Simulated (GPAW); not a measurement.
All by GPAW, PBE, RPA, without spin-orbit coupling, without spin polarisation; meshes and broadenings differ.

Order these by electronic dielectric constant ε∞ (mean of the axes), highest first.
A. GaP (F-43m), 20.2 Å³ an atom
B. BN (F-43m), 5.9 Å³ an atom
C. GaN (P6_3mc), 11.3 Å³ an atom
D. GaAs (F-43m), 22.6 Å³ an atom

D (16.19), A (9.73), C (5.55), B (4.52).

For reference: GaN, ε∞ = 5.51 along the first axis, strongest peak along the first axis at 6.45 eV; GaAs, ε∞ = 16.19 along the first axis, strongest peak along the first axis at 4.17 eV; BN, ε∞ = 4.52 along the first axis, strongest peak along the first axis at 12.17 eV; GaP, ε∞ = 9.73 along the first axis, strongest peak along the first axis at 4.47 eV.

Wall times in the study that this comes from, which may hold more runs than are used here (GPAW, PBE), on shared hosts:

| run | formula | atoms | k-mesh | cutoff | local-field cutoff | hardware | runs | wall time |
| --- | --- | --- | --- | --- | --- | --- | --- | --- |
| SCF | GaN; GaP; BN | 2 to 4 | 9×9×5 to 11×11×11 | 550 eV | – | 1 thread of Arm Neoverse V1 | 11 | 4.6 to 17 s each |
| states at fixed density | GaN; GaP; BN | 2 to 4 | 12×12×6 to 17×17×17 | 550 eV | – | 1 thread of Arm Neoverse V1 | 11 | 16 s to 1.9 min each |
| dielectric function | GaN; GaP | 2 to 4 | 12×12×6 to 11×11×11 | 550 eV | 50 eV | 1 thread of Arm Neoverse V1 | 2 | 5.3 to 14 s each |
| SCF | GaAs; BN; GaN | 2 to 4 | 7×7×7 to 11×11×11 | 500 eV to 550 eV | – | 1 thread of Arm Neoverse V2 | 21 | 3.6 to 14 s each |
| states at fixed density | GaAs; BN; GaN | 2 to 4 | 12×12×6 to 17×17×17 | 500 eV to 550 eV | – | 1 thread of Arm Neoverse V2 | 21 | 26 to 94 s each |
| dielectric function | GaAs; BN | 2 | 11×11×11 to 17×17×17 | 500 eV to 550 eV | 50 eV | 1 thread of Arm Neoverse V2 | 2 | 3 to 3.8 s each |

Each time is that of one step. Some steps read the files of earlier runs, which need not all be listed here.
